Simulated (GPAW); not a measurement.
## How CsI absorbs and reflects light

Wanted: where CsI starts to absorb, how strongly, and its refractive index.

Calculated with GPAW 26.7.0; DFT, PBE, plane-wave PAW (GPAW data sets), scalar-relativistic, RPA, optical limit.

## 1. The starting structure

The structure is cubic, space group Pm-3m (No. 221). Conventional cell: a = 4.567 Å, b = 4.567 Å, c = 4.567 Å, α = 90.00°, β = 90.00°, γ = 90.00°. Cs has 8 I at 3.95 Å nearest. I has 8 Cs at 3.95 Å nearest. Farther neighbours and most contacts between anions are not listed.

Coordinates:

```
Cs I
1.0
     4.56670    0.00000    0.00000
     0.00000    4.56670    0.00000
     0.00000    0.00000    4.56670
Cs I
1 1
Cartesian
  0.0000 0.0000 0.0000
  2.2833 2.2833 2.2833
```

## 2. Ground state

The self-consistent density comes first; it also tells whether there is a gap, which decides the occupations and the need for a Drude term.

This step: DFT, PBE, plane-wave PAW (GPAW data sets), scalar-relativistic, ground state (GPAW 26.7.0).

Contents of gs.py:

```python
from ase import Atoms
from ase.dft.bandgap import bandgap
from gpaw import GPAW, PW, FermiDirac

atoms = Atoms(['Cs', 'I'],
              cell=[[4.566700000000, 0.000000000000, 0.000000000000],
                    [0.000000000000, 4.566700000000, 0.000000000000],
                    [0.000000000000, 0.000000000000, 4.566700000000]],
              scaled_positions=[[0.000000000000, 0.000000000000, 0.000000000000],
                                [0.500000000000, 0.500000000000, 0.500000000000]],
              pbc=[True, True, True])
atoms.calc = GPAW(mode=PW(500), xc='PBE', kpts={'size': (5, 5, 5), 'gamma': True},
                  occupations=FermiDirac(0.05), maxiter=150, txt='gs.txt')
print('energy (eV)', atoms.get_potential_energy())
print('Fermi level (eV)', atoms.calc.get_fermi_level())
print('valence electrons', atoms.calc.get_number_of_electrons())
print('gap (eV)', bandgap(atoms.calc, output=None)[0])
print('direct gap (eV)', bandgap(atoms.calc, direct=True, output=None)[0])
atoms.calc.write('gs.gpw')
```

Run with:

```console
$ OMP_NUM_THREADS=1 python gs.py
```

Numbers of over 12 decimals in the logs are rounded to 6 here.

What it wrote:

```text
__  _  _
 | _ |_)|_||  |
 |__||  | ||/\| - 26.7.0

Versions:
  Python: 3.12.14
  ASE:    3.29.0
  Numpy:  2.5.5
  Scipy:  1.18.1
  Libxc:  7.0.0

Input parameters:
  mode=PW(ecut=500.0),
  kpts=MonkhorstPack(size=(5, 5, 5), gamma=True),
  maxiter=150,
  occupations=Occupations(name='fermi-dirac', width=0.05, fixmagmom=False),
  xc=XC(name='PBE')

Diagonalizing LCAO Hamiltonian
Converting LCAO to pw mode
    .----------.
   /|          |
  / |          |
 *  |          |
 |  |   I      |
 |  |          |
 |  .----------.
 | /          /
 |/          /
 Cs---------*

Atoms  # Å, Bohr magnetons
|   | symbol |        x |        y |        z |    initial magnetic moments |
| 0 |     Cs | 0.000000 | 0.000000 | 0.000000 | ( 0.0000,  0.0000,  0.0000) |
| 1 |      I | 2.283350 | 2.283350 | 2.283350 | ( 0.0000,  0.0000,  0.0000) |

Unit cell  # Å
| periodic |        x |        y |        z |  lengths |    angles |
|      yes | 4.566700 | 0.000000 | 0.000000 | 4.566700 | 90.000000 |
|      yes | 0.000000 | 4.566700 | 0.000000 | 4.566700 | 90.000000 |
|      yes | 0.000000 | 0.000000 | 4.566700 | 4.566700 | 90.000000 |

Number of symmetries: 48
Symmetry operations  # r_c * U_cc + t_c -> r_c
|    | kind |            matrix            |
|  0 |  E   |  1, 0, 0,  0, 1, 0,  0, 0, 1 |
|  1 |  σ   |  1, 0, 0,  0, 1, 0,  0, 0,-1 |
|  2 |  σ   |  1, 0, 0,  0, 0, 1,  0, 1, 0 |
|  3 |  C4  |  1, 0, 0,  0, 0, 1,  0,-1, 0 |
|  4 |  C4  |  1, 0, 0,  0, 0,-1,  0, 1, 0 |
|  5 |  σ   |  1, 0, 0,  0, 0,-1,  0,-1, 0 |
|  6 |  σ   |  1, 0, 0,  0,-1, 0,  0, 0, 1 |
|  7 |  C2  |  1, 0, 0,  0,-1, 0,  0, 0,-1 |
|  8 |  σ   |  0, 1, 0,  1, 0, 0,  0, 0, 1 |
|  9 |  C2  |  0, 1, 0,  1, 0, 0,  0, 0,-1 |
| 10 |  C3  |  0, 1, 0,  0, 0, 1,  1, 0, 0 |
| 11 |  S6  |  0, 1, 0,  0, 0, 1, -1, 0, 0 |
| 12 |  S6  |  0, 1, 0,  0, 0,-1,  1, 0, 0 |
| 13 |  C3  |  0, 1, 0,  0, 0,-1, -1, 0, 0 |
| 14 |  C4  |  0, 1, 0, -1, 0, 0,  0, 0, 1 |
| 15 |  S4  |  0, 1, 0, -1, 0, 0,  0, 0,-1 |
| 16 |  C3  |  0, 0, 1,  1, 0, 0,  0, 1, 0 |
| 17 |  S6  |  0, 0, 1,  1, 0, 0,  0,-1, 0 |
| 18 |  σ   |  0, 0, 1,  0, 1, 0,  1, 0, 0 |
| 19 |  C4  |  0, 0, 1,  0, 1, 0, -1, 0, 0 |
| 20 |  C2  |  0, 0, 1,  0,-1, 0,  1, 0, 0 |
| 21 |  S4  |  0, 0, 1,  0,-1, 0, -1, 0, 0 |
| 22 |  S6  |  0, 0, 1, -1, 0, 0,  0, 1, 0 |
| 23 |  C3  |  0, 0, 1, -1, 0, 0,  0,-1, 0 |
| 24 |  S6  |  0, 0,-1,  1, 0, 0,  0, 1, 0 |
| 25 |  C3  |  0, 0,-1,  1, 0, 0,  0,-1, 0 |
| 26 |  C4  |  0, 0,-1,  0, 1, 0,  1, 0, 0 |
| 27 |  σ   |  0, 0,-1,  0, 1, 0, -1, 0, 0 |
| 28 |  S4  |  0, 0,-1,  0,-1, 0,  1, 0, 0 |
| 29 |  C2  |  0, 0,-1,  0,-1, 0, -1, 0, 0 |
| 30 |  C3  |  0, 0,-1, -1, 0, 0,  0, 1, 0 |
| 31 |  S6  |  0, 0,-1, -1, 0, 0,  0,-1, 0 |
| 32 |  C4  |  0,-1, 0,  1, 0, 0,  0, 0, 1 |
| 33 |  S4  |  0,-1, 0,  1, 0, 0,  0, 0,-1 |
| 34 |  S6  |  0,-1, 0,  0, 0, 1,  1, 0, 0 |
| 35 |  C3  |  0,-1, 0,  0, 0, 1, -1, 0, 0 |
| 36 |  C3  |  0,-1, 0,  0, 0,-1,  1, 0, 0 |
| 37 |  S6  |  0,-1, 0,  0, 0,-1, -1, 0, 0 |
| 38 |  σ   |  0,-1, 0, -1, 0, 0,  0, 0, 1 |
| 39 |  C2  |  0,-1, 0, -1, 0, 0,  0, 0,-1 |
| 40 |  σ   | -1, 0, 0,  0, 1, 0,  0, 0, 1 |
| 41 |  C2  | -1, 0, 0,  0, 1, 0,  0, 0,-1 |
| 42 |  C2  | -1, 0, 0,  0, 0, 1,  0, 1, 0 |
| 43 |  S4  | -1, 0, 0,  0, 0, 1,  0,-1, 0 |
| 44 |  S4  | -1, 0, 0,  0, 0,-1,  0, 1, 0 |
| 45 |  C2  | -1, 0, 0,  0, 0,-1,  0,-1, 0 |
| 46 |  C2  | -1, 0, 0,  0,-1, 0,  0, 0, 1 |
| 47 |  i   | -1, 0, 0,  0,-1, 0,  0, 0,-1 |

BZ-sampling:
  Number of BZ points: 125
  Number of IBZ points: 10

  Monkhorst-Pack size: [5, 5, 5]
  Monkhorst-Pack shift: [0, 0, 0]

K-points  # in reciprocal-cell coordinates
|   |                                coordinates |     weight |
| 0 | (  0.00000000,   0.00000000,   0.00000000) | 0.00800000 |
| 1 | (  0.20000000,   0.00000000,   0.00000000) | 0.04800000 |
| 2 | (  0.20000000,   0.20000000,   0.00000000) | 0.09600000 |
| 3 | (  0.20000000,   0.20000000,   0.20000000) | 0.06400000 |
| 4 | (  0.40000000,   0.00000000,   0.00000000) | 0.04800000 |
| 5 | (  0.40000000,   0.20000000,   0.00000000) | 0.19200000 |
| 6 | (  0.40000000,   0.20000000,   0.20000000) | 0.19200000 |
| 7 | (  0.40000000,   0.40000000,   0.00000000) | 0.09600000 |
| 8 | (  0.40000000,   0.40000000,   0.20000000) | 0.19200000 |
| 9 | (  0.40000000,   0.40000000,   0.40000000) | 0.06400000 |

Plane wave coefficients: 2469
Cutoff: 500.0 eV

Spin-components: 1 (collinear spins)
Bands:           9
Projectors:      10
Spin-degeneracy: 2
Datatype:        complex128

Parallelization:
  kpt:    1
  domain: 1
  band:   1

Density:
  Valence electrons: 16.0
  Components: 1
  Grid points: [24 24 24]
  Charge: 0.0  # |e|

Potential:
  Grid points: [24 24 24]

species:
  Cs:
    name:    Caesium
    id:
    Z:       55.0
    valence: 9
    core:    46
    charge:  0.0  # [|e|]
    compensation charges:
      type: gauss
      rc: 0.33  # [Å]
      lmax: 2
    cutoffs:
      filter: 2.06  # [Å]
      core: 2.51  # [Å]
    projectors
    | kind |    occ | energy [eV] | rcut [Å] |
    |   5s |  2.000 |     -26.706 |    1.164 |
    |   6s |  1.000 |      -2.085 |    1.164 |
    |   5p |  6.000 |     -13.523 |    1.058 |
    |    p |        |      13.688 |    1.058 |
    |    d |        |       0.000 |    1.058 |

    Using partial waves for Cs as LCAO basis

  I:
    name:    Iodine
    id:
    Z:       53.0
    valence: 7
    core:    46
    charge:  0.0  # [|e|]
    compensation charges:
      type: gauss
      rc: 0.37  # [Å]
      lmax: 2
    cutoffs:
      filter: 2.06  # [Å]
      core: 2.90  # [Å]
    projectors
    | kind |    occ | energy [eV] | rcut [Å] |
    |   5s |  2.000 |     -17.382 |    1.164 |
    |   5p |  5.000 |      -7.088 |    1.164 |
    |    s |        |       9.829 |    1.164 |
    |    p |        |      20.123 |    1.164 |
    |    d |        |       0.000 |    1.164 |

    Using partial waves for I as LCAO basis

Reference energy: -405340.872152  # eV

eigensolver:
  PPCG
  Converge bands: occupied
  niter=2

density mixing:
  MSR1-Mixer
  Pratt-step length: 0.05
  Maximum mixing coefficient: 0.75
  Old densities: 10
  SVD Regularization: 0.005
  Good broyden scale: 1.0
  Trust region scale: 1.0
  Backstep threshold: 4.0
  History deletion threshold: 6.0
  Fourier metric: weight=20.0, sigma=0.015

occupation numbers:
  Fermi-Dirac:
    width: 0.0500  # eV

poisson solver:
  ecut: 4000.0  # eV

xc functional:
  name: PBE with 2 nearest neighbor stencil

convergence criteria:
- Maximum [total energy] change in last 3 cyles: 0.0005 eV / valence electron
- Maximum integral of absolute [dens]ity change: 0.0001 electrons / valence electron
- Maximum integral of absolute [eigenst]ate change: 4e-08 eV^2 / valence electron
maximum number of iterations: 150

SCF iterations
|iter     |      energy | eigst |  dens |
|iter:   1||   -5.633478 | -1.03 |       |
|iter:   2||   -5.592880 | -2.92 | -1.28 |
|iter:   3||   -5.394785 | -1.80 | -1.31 |
|iter:   4||   -5.393941 | -3.36 | -1.78 |
|iter:   5||   -5.394364c| -4.34 | -2.22 |
|iter:   6||   -5.394452c| -5.27 | -2.89 |
|iter:   7||   -5.394460c| -6.46 | -3.49 |
|iter:   8||   -5.394460c| -7.77c| -4.26c|

Converged in 8 steps
SCF loop duration: 3.075 s (0.384 s/step)
Energy contributions relative to reference atoms: (reference = -405340.872152)

Energy contributions:
  Kinetic:           8.691234
  Coulomb:          -7.982820
  Zero:             -0.053215
  External:          0.000000
  Xc:               -6.049659
  Entropy:          -0.000000
  Spinorbit:         0.000000
  ----------------------------
  Free energy:      -5.394460
  Extrapolated:     -5.394460

dipole moment: (-25.684085, -25.684085, -25.684085)  # |e|*Ang

Fermi level: 4.261
Eigenvalues  # (at kpt = [0.000, 0.000, 0.000])
| band index |      eig [eV] | occ [0-2] |
|          0 |       -17.770 |     2.000 |
|          1 |        -8.038 |     2.000 |
|          2 |        -4.500 |     2.000 |
|          3 |        -4.500 |     2.000 |
|          4 |        -4.500 |     2.000 |
|          5 |         2.504 |     2.000 |
|          6 |         2.504 |     2.000 |
|          7 |         2.504 |     2.000 |
|          8 |         6.485 |     0.000 |

Gap: 3.938 eV
Transition (v -> c):
  (s=0, k=7, n=7, [0.40, 0.40, 0.00]) -> (s=0, k=0, n=8, [0.00, 0.00, 0.00])
Direct/indirect transitions are different
Direct gap: 3.981 eV
Transition at: (s=0, k=0, n=7, [0.00, 0.00, 0.00])

--- standard output ---
energy (eV) -5.394460
Fermi level (eV) 4.261369
valence electrons 16.0
gap (eV) 3.938014
direct gap (eV) 3.980629
```

Run time: 4.6 s. Hardware: 1 thread of Arm Neoverse V1, shared host; peak memory 0.14 GiB.

Numbers from this step:

* energy: -5.394 eV
* Fermi energy: 4.261 eV
* gap on the k-mesh: 3.938 eV
* direct gap on the mesh: 3.981 eV
* electrons: 16

There is a gap, 3.94 eV on this mesh (points off the mesh can give less), so no carriers' term is needed.

## 3. Bands for the response

At the fixed density, many empty bands are solved on the mesh of the response, since the spectrum sums over them.

This step: DFT, PBE, plane-wave PAW (GPAW data sets), scalar-relativistic, bands at fixed density (GPAW 26.7.0).

Contents of nscf.py:

```python
from ase.dft.bandgap import bandgap
from gpaw import GPAW, FermiDirac

calc = GPAW('gs.gpw').fixed_density(kpts={'size': (8, 8, 8), 'gamma': True}, nbands=59, convergence={'bands': 53},
                                    occupations=FermiDirac(0.001), txt='nscf.txt')
print('gap (eV)', bandgap(calc, output=None)[0])
print('direct gap (eV)', bandgap(calc, direct=True, output=None)[0])
print('top band over the Fermi level (eV)', min(calc.get_eigenvalues(kpt=k)[52] for k in range(len(calc.get_ibz_k_points()))) - calc.get_fermi_level())
calc.write('full.gpw', mode='all')
```

Run with:

```console
$ OMP_NUM_THREADS=1 python nscf.py
```

What it wrote:

```text
Diagonalizing LCAO Hamiltonian
Converting LCAO to pw mode
convergence criteria:
- Maximum integral of absolute [eigenst]ate change: 4e-08 eV^2 / valence electron
maximum number of iterations: 150

SCF iterations
|iter     |      energy | eigst |  dens |
|iter:   1||             | +3.95 |       |
|iter:   2||             | +2.67 |       |
|iter:   3||             | +1.62 |       |
|iter:   4||             | +0.29 |       |
|iter:   5||             | -0.80 |       |
|iter:   6||             | -1.76 |       |
|iter:   7||             | -2.52 |       |
|iter:   8||             | -3.36 |       |
|iter:   9||             | -4.02 |       |
|iter:  10||             | -4.74 |       |
|iter:  11||             | -5.29 |       |
|iter:  12||             | -5.88 |       |
|iter:  13||             | -6.34 |       |
|iter:  14||             | -6.63 |       |
|iter:  15||             | -6.92 |       |
|iter:  16||             | -7.17 |       |
|iter:  17||             | -7.40c|       |
SCF steps: 17
  __  _  _
 | _ |_)|_||  |
 |__||  | ||/\| - 26.7.0

Versions:
  Python: 3.12.14
  ASE:    3.29.0
  Numpy:  2.5.5
  Scipy:  1.18.1
  Libxc:  7.0.0

Input parameters:
  mode=PW(ecut=500.0),
  convergence={'bands': 53},
  gpts=array([24, 24, 24]),
  kpts=MonkhorstPack(size=(8, 8, 8), gamma=True),
  maxiter=150,
  nbands=59,
  occupations=Occupations(name='fermi-dirac', width=0.001, fixmagmom=False),
  parallel={},
  xc=XC(name='PBE')

--- standard output ---
gap (eV) 3.892541
direct gap (eV) 3.980629
top band over the Fermi level (eV) 28.694280
```

The job ended after 2 min (1 thread; peak memory 0.24 GiB).

This step gave:

```
gap on the k-mesh : 3.893 eV
```

(Continued in part 2 of 2.)

[Machine, clock and banner lines and Python warnings are left out of the logs.]

[Logs are printed without paths, hosts, clocks, repeated set-up lines and the standing remarks that a program may print on its own settings, such as how far it seeks lower states.]

[Hosts, paths, dates, database ids (printed as entryN), source tags and the programs' standing remarks are cut or masked in the printed files.]
